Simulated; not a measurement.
# H_i (8-fold void) (0) in a 72-atom cell of SiO2 (P3_221)

Wanted: the geometry of H_i (8-fold void) at charge 0 in SiO2 (P3_221), and the states that it brings. We take a cell of 72 host atoms with 1 H put in.

Method: plane-wave PAW DFT, PBEsol and r2SCAN; relaxation and single points of a defect supercell.

### 1. Starting point

The cell holds 73 atoms: 24 Si, 48 O and 1 H. Its edges and angles: a = 9.896 Å, b = 9.896 Å, c = 10.882 Å, α = 90.0°, β = 90.0°, γ = 120.0°. It derives from SiO2 (space group P3_221). Nearest the centre at fractional (1.000, 0.174, 0.417): H73 at 0.00 Å, O53 at 2.28 Å, O4 at 2.28 Å, O59 at 2.28 Å, O7 at 2.28 Å, O15 at 2.39 Å, O45 at 2.39 Å, Si11 at 2.48 Å.

The host's dielectric constants go in as inputs: (2.49, 2.49, 2.52) for the electrons alone, (4.62, 4.62, 4.85) with the ions, from a response run on this crystal (DFPT, PBEsol) at that run's own cell.

The cell's shortest repeat is 9.9 Å.

The total moment is held at 1 μB.

### 2. Geometry, PBEsol

Random displacements of about 0.05 Å break the site symmetry at the start, so that the relaxation can reach a distorted minimum if there is one. Forces are taken at one point at (¼, ¼, ¼). The electron count is odd, so at least one spin is unpaired; this run locks the moment at 1 μB.

q0_M1.relax/input.yaml

```yaml
crystal:
  lattice:
    - [9.89597334, 0.0, 0.0]
    - [-4.94798667, 8.57016431, 0.0]
    - [0.0, 0.0, 10.88247842]
  atoms:
    - { symbol: Si, position: [0.0, 0.23518716, 0.16666667] }
    - { symbol: Si, position: [0.26481284, 0.26481284, 0.0] }
    - { symbol: Si, position: [0.23518716, 0.0, 0.33333333] }
    - { symbol: O, position: [0.0728039, 0.36653248, 0.27390324] }
    - { symbol: O, position: [0.29372858, 0.4271961, 0.44056991] }
    - { symbol: O, position: [0.13346752, 0.20627142, 0.10723658] }
    - { symbol: O, position: [0.20627142, 0.13346752, 0.39276342] }
    - { symbol: O, position: [0.4271961, 0.29372858, 0.05943009] }
    - { symbol: O, position: [0.36653248, 0.0728039, 0.22609676] }
    - { symbol: Si, position: [0.0, 0.23518716, 0.66666667] }
    - { symbol: Si, position: [0.26481284, 0.26481284, 0.5] }
    - { symbol: Si, position: [0.23518716, 0.0, 0.83333333] }
    - { symbol: O, position: [0.0728039, 0.36653248, 0.77390324] }
    - { symbol: O, position: [0.29372858, 0.4271961, 0.94056991] }
    - { symbol: O, position: [0.13346752, 0.20627142, 0.60723658] }
    - { symbol: O, position: [0.20627142, 0.13346752, 0.89276342] }
    - { symbol: O, position: [0.4271961, 0.29372858, 0.55943009] }
    - { symbol: O, position: [0.36653248, 0.0728039, 0.72609676] }
    - { symbol: Si, position: [0.0, 0.73518716, 0.16666667] }
    - { symbol: Si, position: [0.26481284, 0.76481284, 0.0] }
    - { symbol: Si, position: [0.23518716, 0.5, 0.33333333] }
    - { symbol: O, position: [0.0728039, 0.86653248, 0.27390324] }
    - { symbol: O, position: [0.29372858, 0.9271961, 0.44056991] }
    - { symbol: O, position: [0.13346752, 0.70627142, 0.10723658] }
    - { symbol: O, position: [0.20627142, 0.63346752, 0.39276342] }
    - { symbol: O, position: [0.4271961, 0.79372858, 0.05943009] }
    - { symbol: O, position: [0.36653248, 0.5728039, 0.22609676] }
    - { symbol: Si, position: [0.0, 0.73518716, 0.66666667] }
    - { symbol: Si, position: [0.26481284, 0.76481284, 0.5] }
    - { symbol: Si, position: [0.23518716, 0.5, 0.83333333] }
    - { symbol: O, position: [0.0728039, 0.86653248, 0.77390324] }
    - { symbol: O, position: [0.29372858, 0.9271961, 0.94056991] }
    - { symbol: O, position: [0.13346752, 0.70627142, 0.60723658] }
    - { symbol: O, position: [0.20627142, 0.63346752, 0.89276342] }
    - { symbol: O, position: [0.4271961, 0.79372858, 0.55943009] }
    - { symbol: O, position: [0.36653248, 0.5728039, 0.72609676] }
    - { symbol: Si, position: [0.5, 0.23518716, 0.16666667] }
    - { symbol: Si, position: [0.76481284, 0.26481284, 0.0] }
    - { symbol: Si, position: [0.73518716, 0.0, 0.33333333] }
    - { symbol: O, position: [0.5728039, 0.36653248, 0.27390324] }
    - { symbol: O, position: [0.79372858, 0.4271961, 0.44056991] }
    - { symbol: O, position: [0.63346752, 0.20627142, 0.10723658] }
    - { symbol: O, position: [0.70627142, 0.13346752, 0.39276342] }
    - { symbol: O, position: [0.9271961, 0.29372858, 0.05943009] }
    - { symbol: O, position: [0.86653248, 0.0728039, 0.22609676] }
    - { symbol: Si, position: [0.5, 0.23518716, 0.66666667] }
    - { symbol: Si, position: [0.76481284, 0.26481284, 0.5] }
    - { symbol: Si, position: [0.73518716, 0.0, 0.83333333] }
    - { symbol: O, position: [0.5728039, 0.36653248, 0.77390324] }
    - { symbol: O, position: [0.79372858, 0.4271961, 0.94056991] }
    - { symbol: O, position: [0.63346752, 0.20627142, 0.60723658] }
    - { symbol: O, position: [0.70627142, 0.13346752, 0.89276342] }
    - { symbol: O, position: [0.9271961, 0.29372858, 0.55943009] }
    - { symbol: O, position: [0.86653248, 0.0728039, 0.72609676] }
    - { symbol: Si, position: [0.5, 0.73518716, 0.16666667] }
    - { symbol: Si, position: [0.76481284, 0.76481284, 0.0] }
    - { symbol: Si, position: [0.73518716, 0.5, 0.33333333] }
    - { symbol: O, position: [0.5728039, 0.86653248, 0.27390324] }
    - { symbol: O, position: [0.79372858, 0.9271961, 0.44056991] }
    - { symbol: O, position: [0.63346752, 0.70627142, 0.10723658] }
    - { symbol: O, position: [0.70627142, 0.63346752, 0.39276342] }
    - { symbol: O, position: [0.9271961, 0.79372858, 0.05943009] }
    - { symbol: O, position: [0.86653248, 0.5728039, 0.22609676] }
    - { symbol: Si, position: [0.5, 0.73518716, 0.66666667] }
    - { symbol: Si, position: [0.76481284, 0.76481284, 0.5] }
    - { symbol: Si, position: [0.73518716, 0.5, 0.83333333] }
    - { symbol: O, position: [0.5728039, 0.86653248, 0.77390324] }
    - { symbol: O, position: [0.79372858, 0.9271961, 0.94056991] }
    - { symbol: O, position: [0.63346752, 0.70627142, 0.60723658] }
    - { symbol: O, position: [0.70627142, 0.63346752, 0.89276342] }
    - { symbol: O, position: [0.9271961, 0.79372858, 0.55943009] }
    - { symbol: O, position: [0.86653248, 0.5728039, 0.72609676] }
    - { symbol: H, position: [1.0, 0.173757, 0.416667] }
  host:
    repeats: [2, 2, 2]
    atoms:
      - { symbol: Si, position: [0.0, 0.47037431, 0.33333333] }
      - { symbol: Si, position: [0.52962569, 0.52962569, 0.0] }
      # ... 7 more atoms of the perfect host
basis:
  ecutwfc: 420
  xc_grid: 2
hamiltonian:
  xc: pbesol
kpoints:
  mp_grid: { grid: [1, 1, 1], shift: [0.25, 0.25, 0.25] }
magnetization:
  spin_polarized: true
  initial_magnetization: 1
  spin_locking: { lock_magnetization: hard }
scf:
  occupations: { method: fixed }
  max_iter: 80
output:
  forces: true
  charged_corrections:
    epsilon: [2.49, 2.49, 2.52]
    static_epsilon: [4.62, 4.62, 4.85]
    defect_position: [1.0, 0.173757, 0.416667]
relax:
  f_tol: 0.02
  max_steps: 80
  random_displacement: { amplitude: 0.05, seed: 1087 }
checkpoint:
  write: "../q0_M1.relax.run"
  compress: false
  write_wavefunctions: true
  write_every: 100000
```

Started as:

```console
dft run input.yaml --threads 8 --pin off --max-ram 22609MiB --backend cpu --events-out ev --progress --plain --runs-dir out
```

Numbers of over 12 decimals in the logs are rounded to 6 here.

The program printed:

```text
[... repeated set-up lines and file paths are left out, and long positions are rounded to six places ...]
Engine: dft, aarch64-unknown-linux-gnu
Pseudopotentials: kind: paw
Pseudopotential: Si, paw, valence charge 4, recommended cutoff 420 eV (normal), Si.paw
Pseudopotential: O, paw, valence charge 6, recommended cutoff 420 eV (normal), O.paw
Pseudopotential: H, paw, valence charge 1, recommended cutoff 420 eV (normal), H.paw
Functional definition: PBEsol
  exchange = pbesol_x
  correlation = pbesol_c
Crystal: 73 atoms, lattice volume = 922.944 Å³
Basis set: ecut = 420 eV, 18049 PW (Γ), exchange–correlation on 144×144×150 points (8 copies of the dense FFT grid, shifted against one another)
Bands: 266, of which v1, the nominal top of the filled ones, is band 193 counted from 1 (192 counted from 0)
Symmetry: 1 space group operations
k-points: 1
Non-local potential: Si, projectors of the file, l = 0: 2, l = 1: 2, l = 2: 2
Non-local potential: O, projectors of the file, l = 0: 2, l = 1: 2, l = 2: 1
Non-local potential: H, projectors of the file, l = 0: 2, l = 1: 1
PAW form: soft (Blöchl's): semilocal exchange-correlation on the pseudo side does not see the compensation charge
PAW frozen core: Si, regenerated for the run's functional, and the local potential with it (the file was generated under x = pbe(κ = 0.804, μ = 0.219515), c = pbe(β = 0.066725))
PAW frozen core: O, regenerated for the run's functional, and the local potential with it (the file was generated under x = pbe(κ = 0.804, μ = 0.219515), c = pbe(β = 0.066725))
PAW one-centre angular grid: Si, 110 points (default); XC on 64 Gauss nodes
PAW one-centre angular grid: O, 110 points (default); XC on 64 Gauss nodes
PAW one-centre angular grid: H, 110 points (default); XC on 64 Gauss nodes
Starting moments: Σ|m| = 1 μB on 73 of 73 sites
Initial wavefunctions: pseudopotential atomic-orbital guess
Functional: x = pbesol(κ = 0.804, μ = 0.123457), c = pbesol(β = 0.046)
SCF iter   1: F=—  HF=-41964.412094 eV  |F-HF|=—  |Δ(HF+E_count)|=         —  Δρ=6.10e-2 (↑6.02e-2 ↓6.10e-2)  dr2=1.23e2  dr2_m=4.04e-1  M=1.000 μB ∫|m|=1.044 μB  β_m=0.30  ethr=3.10e-3  ⟨swp⟩=4.0  Hψ=1880  notcnv=0  defer=138
preconditioner: auto → Resta (q_TF=auto, 2.358 Å⁻¹)  ε∞=2.8  [insulator: Δε(μ)=3.782 eV  Ē_g=17.881 eV  n_scr=212 (ndim 8)  ℏωp=24.0 eV  f_vac=0.006  ε∞_Penn≈2.8]
spin=Collinear: Resta preconditioning applied to the charge; magnetization (m = ρ↑ − ρ↓) channel mixes plain (no charge-response kernel on spin).
SCF iter   2: F=—  HF=-41934.767100 eV  |F-HF|=—  |Δ(HF+E_count)|=    2.96e1  Δρ=2.88e-2 (↑2.87e-2 ↓2.88e-2)  dr2=2.69e1  dr2_m=2.18e-1  M=1.000 μB ∫|m|=1.037 μB  β_m=0.41  ethr=3.10e-3  ⟨swp⟩=2.5  Hψ=948  notcnv=0  defer=142
SCF iter   3: F=—  HF=-41928.733733 eV  |F-HF|=—  |Δ(HF+E_count)|=    6.03e0  Δρ=1.29e-2 (↑1.29e-2 ↓1.27e-2)  dr2=2.77e0  dr2_m=4.90e-2  M=1.000 μB ∫|m|=1.071 μB  β_m=0.68  ethr=3.10e-3  ⟨swp⟩=2.5  Hψ=820  notcnv=0  defer=139
SCF iter   4: F=—  HF=-41928.727468 eV  |F-HF|=—  |Δ(HF+E_count)|=   6.27e-3  Δρ=1.13e-3 (↑1.13e-3 ↓1.11e-3)  dr2=5.09e-2  dr2_m=2.18e-4  M=1.000 μB ∫|m|=1.045 μB  β_m=0.79  ethr=7.19e-4  ⟨swp⟩=4.0  Hψ=866  notcnv=0  defer=142
SCF iter   5: F=—  HF=-41928.767674 eV  |F-HF|=—  |Δ(HF+E_count)|=   4.02e-2  Δρ=6.53e-4 (↑6.35e-4 ↓6.53e-4)  dr2=1.22e-2  dr2_m=1.76e-5  M=1.000 μB ∫|m|=1.039 μB  β_m=0.79  ethr=1.32e-5  ⟨swp⟩=3.0  Hψ=833  notcnv=0  defer=143
SCF iter   6: F=—  HF=-41928.774239 eV  |F-HF|=—  |Δ(HF+E_count)|=   6.57e-3  Δρ=3.36e-4 (↑3.34e-4 ↓3.36e-4)  dr2=3.09e-3  dr2_m=3.07e-6  M=1.000 μB ∫|m|=1.038 μB  β_m=0.74  ethr=3.16e-6  ⟨swp⟩=2.5  Hψ=788  notcnv=0  defer=143
SCF iter   7: F=—  HF=-41928.774356 eV  |F-HF|=—  |Δ(HF+E_count)|=   1.16e-4  Δρ=1.37e-4 (↑1.37e-4 ↓1.37e-4)  dr2=5.36e-4  dr2_m=6.67e-7  M=1.000 μB ∫|m|=1.038 μB  β_m=0.82  ethr=8.02e-7  ⟨swp⟩=2.0  Hψ=788  notcnv=0  defer=143
SCF iter   8: F=—  HF=-41928.774760 eV  |F-HF|=—  |Δ(HF+E_count)|=   4.04e-4  Δρ=4.51e-5 (↑4.51e-5 ↓4.51e-5)  dr2=5.84e-5  dr2_m=7.80e-8  M=1.000 μB ∫|m|=1.037 μB  β_m=0.69  ethr=1.39e-7  ⟨swp⟩=2.0  Hψ=787  notcnv=0  defer=143
SCF iter   9: F=-41928.774797 eV  HF=-41928.774793 eV  |F-HF|=3.75e-6  |Δ(HF+E_count)|=   3.31e-5  Δρ=5.55e-6 (↑5.55e-6 ↓5.38e-6)  dr2=1.21e-6  dr2_m=1.40e-8  M=1.000 μB ∫|m|=1.037 μB  ethr=2.60e-9  ⟨swp⟩=4.0  Hψ=1581  notcnv=0
SCF 1 converged in 9 iterations: F = -41928.774797 eV  dr2 = 1.21e-6
  greatest PAW one-centre occupation: 0.866 electrons in one spin orbital (limit 2), on the O atom at site 70 (counted from 0), in its partial waves of l = 0
relax step   1: F+E_penalty+E_count = -41928.77479652 eV  Δ(F+E_penalty+E_count) = +0.000e0 eV  max|allowed force component| = 4.124e0 eV/Å  Δτ_max = 0.0000 Å  (9 SCF iters, dr2 threshold 1.00e-5 eV, accepted)
[... the SCF cycles and remarks between the steps are left out from here to the last step ...]
relax step   2: F+E_penalty+E_count = -41930.55677039 eV  Δ(F+E_penalty+E_count) = -1.782e0 eV  max|allowed force component| = 2.416e0 eV/Å  Δτ_max = 0.0576 Å  (6 SCF iters, dr2 threshold 1.00e-4 eV, accepted)
relax step   3: F+E_penalty+E_count = -41931.63008425 eV  Δ(F+E_penalty+E_count) = -1.073e0 eV  max|allowed force component| = 7.565e-1 eV/Å  Δτ_max = 0.2000 Å  (6 SCF iters, dr2 threshold 1.00e-4 eV, accepted)
relax step   4: F+E_penalty+E_count = -41931.75330085 eV  Δ(F+E_penalty+E_count) = -1.232e-1 eV  max|allowed force component| = 2.161e-1 eV/Å  Δτ_max = 0.1946 Å  (6 SCF iters, dr2 threshold 5.61e-5 eV, accepted)
relax step   5: F+E_penalty+E_count = -41931.77550868 eV  Δ(F+E_penalty+E_count) = -2.221e-2 eV  max|allowed force component| = 9.196e-2 eV/Å  Δτ_max = 0.0579 Å  (7 SCF iters, dr2 threshold 3.81e-6 eV, accepted)
relax step   6: F+E_penalty+E_count = -41931.78447088 eV  Δ(F+E_penalty+E_count) = -8.962e-3 eV  max|allowed force component| = 2.702e-2 eV/Å  Δτ_max = 0.0655 Å  (8 SCF iters, dr2 threshold 6.90e-7 eV, accepted)
SCF iter   1: F=—  HF=-41931.773447 eV  |F-HF|=—  |Δ(HF+E_count)|=         —  Δρ=6.79e-4 (↑6.79e-4 ↓5.68e-4)  dr2=2.87e-3  dr2_m=2.18e-3  M=1.000 μB ∫|m|=1.040 μB  β_m=0.30  ethr=1.22e-5  ⟨swp⟩=6.0  Hψ=1059  notcnv=0  defer=143
SCF iter   2: F=—  HF=-41931.779238 eV  |F-HF|=—  |Δ(HF+E_count)|=   5.79e-3  Δρ=5.02e-4 (↑5.02e-4 ↓4.03e-4)  dr2=1.51e-3  dr2_m=1.16e-3  M=1.000 μB ∫|m|=1.040 μB  β_m=0.65  ethr=7.46e-7  ⟨swp⟩=2.5  Hψ=769  notcnv=0  defer=143
SCF iter   3: F=—  HF=-41931.786092 eV  |F-HF|=—  |Δ(HF+E_count)|=   6.85e-3  Δρ=6.92e-5 (↑6.92e-5 ↓5.99e-5)  dr2=8.46e-5  dr2_m=3.97e-6  M=1.000 μB ∫|m|=1.039 μB  β_m=0.60  ethr=3.93e-7  ⟨swp⟩=4.0  Hψ=934  notcnv=0  defer=141
SCF iter   4: F=—  HF=-41931.784949 eV  |F-HF|=—  |Δ(HF+E_count)|=   1.14e-3  Δρ=2.32e-5 (↑2.20e-5 ↓2.32e-5)  dr2=9.22e-6  dr2_m=1.15e-6  M=1.000 μB ∫|m|=1.039 μB  β_m=0.74  ethr=2.20e-8  ⟨swp⟩=2.0  Hψ=792  notcnv=0  defer=136
SCF iter   5: F=—  HF=-41931.784953 eV  |F-HF|=—  |Δ(HF+E_count)|=   4.35e-6  Δρ=6.33e-6 (↑5.79e-6 ↓6.33e-6)  dr2=1.12e-6  dr2_m=1.07e-7  M=1.000 μB ∫|m|=1.039 μB  β_m=0.72  ethr=2.40e-9  ⟨swp⟩=2.5  Hψ=708  notcnv=0  defer=137
SCF iter   6: F=—  HF=-41931.784954 eV  |F-HF|=—  |Δ(HF+E_count)|=   4.36e-7  Δρ=3.28e-6 (↑2.80e-6 ↓3.28e-6)  dr2=2.48e-7  dr2_m=2.35e-8  M=1.000 μB ∫|m|=1.039 μB  β_m=0.86  ethr=2.90e-10  ⟨swp⟩=2.5  Hψ=646  notcnv=0  defer=137
SCF iter   7: F=—  HF=-41931.784954 eV  |F-HF|=—  |Δ(HF+E_count)|=   2.06e-7  Δρ=2.17e-6 (↑2.17e-6 ↓2.14e-6)  dr2=1.20e-7  dr2_m=2.53e-9  M=1.000 μB ∫|m|=1.039 μB  β_m=0.74  ethr=2.60e-11  ⟨swp⟩=4.5  Hψ=1581  notcnv=0
SCF iter   8: F=-41931.784954 eV  HF=-41931.784954 eV  |F-HF|=2.71e-9  |Δ(HF+E_count)|=   6.57e-9  Δρ=3.20e-7 (↑3.20e-7 ↓3.20e-7)  dr2=2.31e-9  dr2_m=2.91e-10  M=1.000 μB ∫|m|=1.039 μB  ethr=2.60e-11  ⟨swp⟩=4.0  Hψ=1297  notcnv=0
SCF 7 converged in 8 iterations: F = -41931.784954 eV  dr2 = 2.31e-9
relax step   7: F+E_penalty+E_count = -41931.78495374 eV  Δ(F+E_penalty+E_count) = -4.829e-4 eV  max|allowed force component| = 1.346e-2 eV/Å  Δτ_max = 0.0355 Å  (8 SCF iters, accepted)
NSCF: frozen V_eff on 1 k-points
the band table was solved once a step of the walk had ended and its energy, with any forces and stress, was formed, with the checks that follow a solve (2829 applications of the Hamiltonian). They found nothing against the state; [...]
SCF converged after 8 iterations
Stability checked in part: among states of this total moment the steps that led to this state did not find it unstable. No probe was made; neither looks for a lower state of another moment (fixed_total_moment; see scf.lower_state_search)
Magnetization: 1.0000 μB (193.0000 up, 192.0000 down)
Absolute magnetization: 1.0395 μB (∫|ρ↑−ρ↓|, with the PAW one-centre terms)
Spin contamination: 0.0015 ħ² per cell (⟨S²⟩ above its minimum at these occupations)
Per-site moments (μB) at R_I (Å): [(-7.514542423097702e-5, 0.668067), (-8.709200948379561e-6, 0.667792), (0.000643228, 0.667107), [... 70 left out ...]
Free energy (F): -41931.784954 eV
Harris-Foulkes:  -41931.784954 eV  (|F-HF|=2.71e-9)
Internal energy: -41931.784954 eV  (E = F + TS)
E sigma→0 (E₀):  -41931.784954 eV
Fermi energy:    3.961869 (↑ 3.961869, ↓ 2.251171) eV
--- Per-component energies (eV) ---
  E_band       = -1714.042363
  E_kinetic    = 9632.080686
  E_local      = -23635.065045  (includes V_loc(G=0)·N_el)
  E_nonlocal   = 2904.214685
  E_hartree    = 8439.300324
  E_xc         = -4844.419835
  E_vxc        = -5657.611658  (∫ρ·V_xc dr)
  E_paw        = -19341.311217  (= ΣΔE_a)
  E_vpaw       = -1836.386126  (= ΣTr[D̂ρ^β])
  E_aug_tail   = 0.123642  (compensation charges beyond the density's cutoff)
  E_ewald      = -15089.159470
  E_core_change = 2.451275  (= ΣΔE_core)
  E_smearing   = -0.000000  (= −TS)
  E_closure    = 0.000000  (closes the sum)
  Σ components = -41931.784954   (vs F -41931.784954, Δ=0.00e0)
--- Forces (eV/Å), atoms counted from 1 ---
  atom   1  Si     0.00092448    -0.00141212     0.00567238
  atom   2  Si    -0.00412420     0.00071940     0.00180524
  [... 1 atom left out ...]
  atom   4  O      0.00014835    -0.00012958    -0.00157840
  atom   5  O     -0.00019450     0.00449794    -0.00128720
  [... 1 atom left out ...]
  atom   7  O      0.00556318    -0.00545791    -0.00326035
  [... 3 atoms left out ...]
  atom  11  Si    -0.00354709    -0.00225416     0.00166879
  [... 3 atoms left out ...]
  atom  15  O      0.00146418    -0.00043953     0.00374082
  [... 23 atoms left out ...]
  atom  39  Si     0.00004963     0.00223159     0.00121087
  [... 5 atoms left out ...]
  atom  45  O      0.00140238     0.00115571    -0.00277510
  [... 7 atoms left out ...]
  atom  53  O     -0.00160554    -0.00035227    -0.00090590
  [... 5 atoms left out ...]
  atom  59  O     -0.00263140    -0.01345968    -0.00084224
  [... 13 atoms left out ...]
  atom  73  H     -0.00081331     0.00562846    -0.00021815
  max |Σ_I F_I| component: 2.28e-5 eV/Å
--- Band table (eV) ---
  k-point 0 ↑: bands = ["-16.8032", "-16.6502", "-16.6427", "-16.5959", [... 258 left out ...] "14.0487", "14.1150", "14.1437", "14.1821"]
  k-point 0 ↓: bands = ["-16.7977", "-16.6430", "-16.6402", "-16.5899", [... 258 left out ...] "14.0740", "14.1421", "14.1643", "14.1880"]
--- Relaxed structure (7 steps of the walk, 7 accepted, 0 SCFs on fresh bases) ---
  F+E_penalty+E_count = -41931.78495374 eV   max|allowed force component| = 1.346e-2 eV/Å
  atoms:
    - { symbol: Si, position: [-0.000302, 0.235180, 0.164595] }
    - { symbol: Si, position: [0.265691, 0.264298, 0.001581] }
    [... 1 atom left out ...]
    - { symbol: O, position: [0.072759, 0.371531, 0.268152] }
    - { symbol: O, position: [0.291370, 0.426047, 0.438092] }
    [... 1 atom left out ...]
    - { symbol: O, position: [0.212304, 0.133266, 0.394803] }
    [... 3 atoms left out ...]
    - { symbol: Si, position: [0.264521, 0.265938, 0.500438] }
    [... 3 atoms left out ...]
    - { symbol: O, position: [0.135621, 0.209067, 0.610070] }
    [... 23 atoms left out ...]
    - { symbol: Si, position: [0.735987, 0.001550, 0.334049] }
    [... 5 atoms left out ...]
    - { symbol: O, position: [0.864444, 0.073313, 0.224111] }
    [... 7 atoms left out ...]
    - { symbol: O, position: [0.927505, 0.299364, 0.566608] }
    [... 5 atoms left out ...]
    - { symbol: O, position: [0.788464, 0.921423, 0.439755] }
    [... 13 atoms left out ...]
    - { symbol: H, position: [0.999934, 0.172746, 0.417272] }
```

It took 93 s on 8 threads of Arm Neoverse V2, shared host; peak memory 2.8 GiB.

Relaxation path:

| step | energy less that of the first step (eV) | largest force component (eV/Å) |
| --- | --- | --- |
| 1 | 0.0000 | 4.1237 |
| 2 | -1.7820 | 2.4162 |
| 3 | -2.8553 | 0.7565 |
| 4 | -2.9785 | 0.2161 |
| 5 | -3.0007 | 0.0920 |
| 6 | -3.0097 | 0.0270 |
| 7 | -3.0102 | 0.0135 |

The atoms that moved most (Å, from the sites as typed, ahead of the random displacement, the mean shift of all atoms taken out):

| atom | dx | dy | dz | length |
| --- | --- | --- | --- | --- |
| O53 | -0.027 | 0.048 | 0.072 | 0.091 |
| O4 | -0.027 | 0.043 | -0.069 | 0.085 |
| O13 | 0.013 | -0.027 | 0.055 | 0.063 |
| O7 | 0.059 | -0.002 | 0.016 | 0.061 |
| O44 | 0.016 | -0.022 | -0.053 | 0.059 |
| O59 | -0.025 | -0.049 | -0.015 | 0.058 |
| O17 | -0.020 | 0.047 | 0.010 | 0.052 |
| O58 | -0.027 | 0.037 | -0.006 | 0.046 |

The largest force component ends at 0.0135 eV/Å, within the tolerance of 0.02 eV/Å. The energy fell by 3.01 eV, counted from the randomly displaced start.

Neighbours of H73 at the end:

| atom | distance (Å) |
| --- | --- |
| O59 | 2.328 |
| O7 | 2.335 |
| O4 | 2.367 |
| O53 | 2.371 |
| O15 | 2.419 |
| O45 | 2.422 |
| Si39 | 2.467 |
| Si11 | 2.472 |

[end of part 1 of 3]

[Logs are printed without paths, hosts, clocks, repeated set-up lines and the standing remarks that a program may print on its own settings, such as how far it seeks lower states.]

[Hosts, paths, dates, database ids (printed as entryN), source tags and the programs' standing remarks are cut or masked in the printed files.]

[A defect's name tells the site on which it was built; relaxed atoms can leave that site.]

[For some hosts the program warned that the k-mesh of the response run may be too coarse for force constants and the static dielectric constant; such warnings are not shown here.]
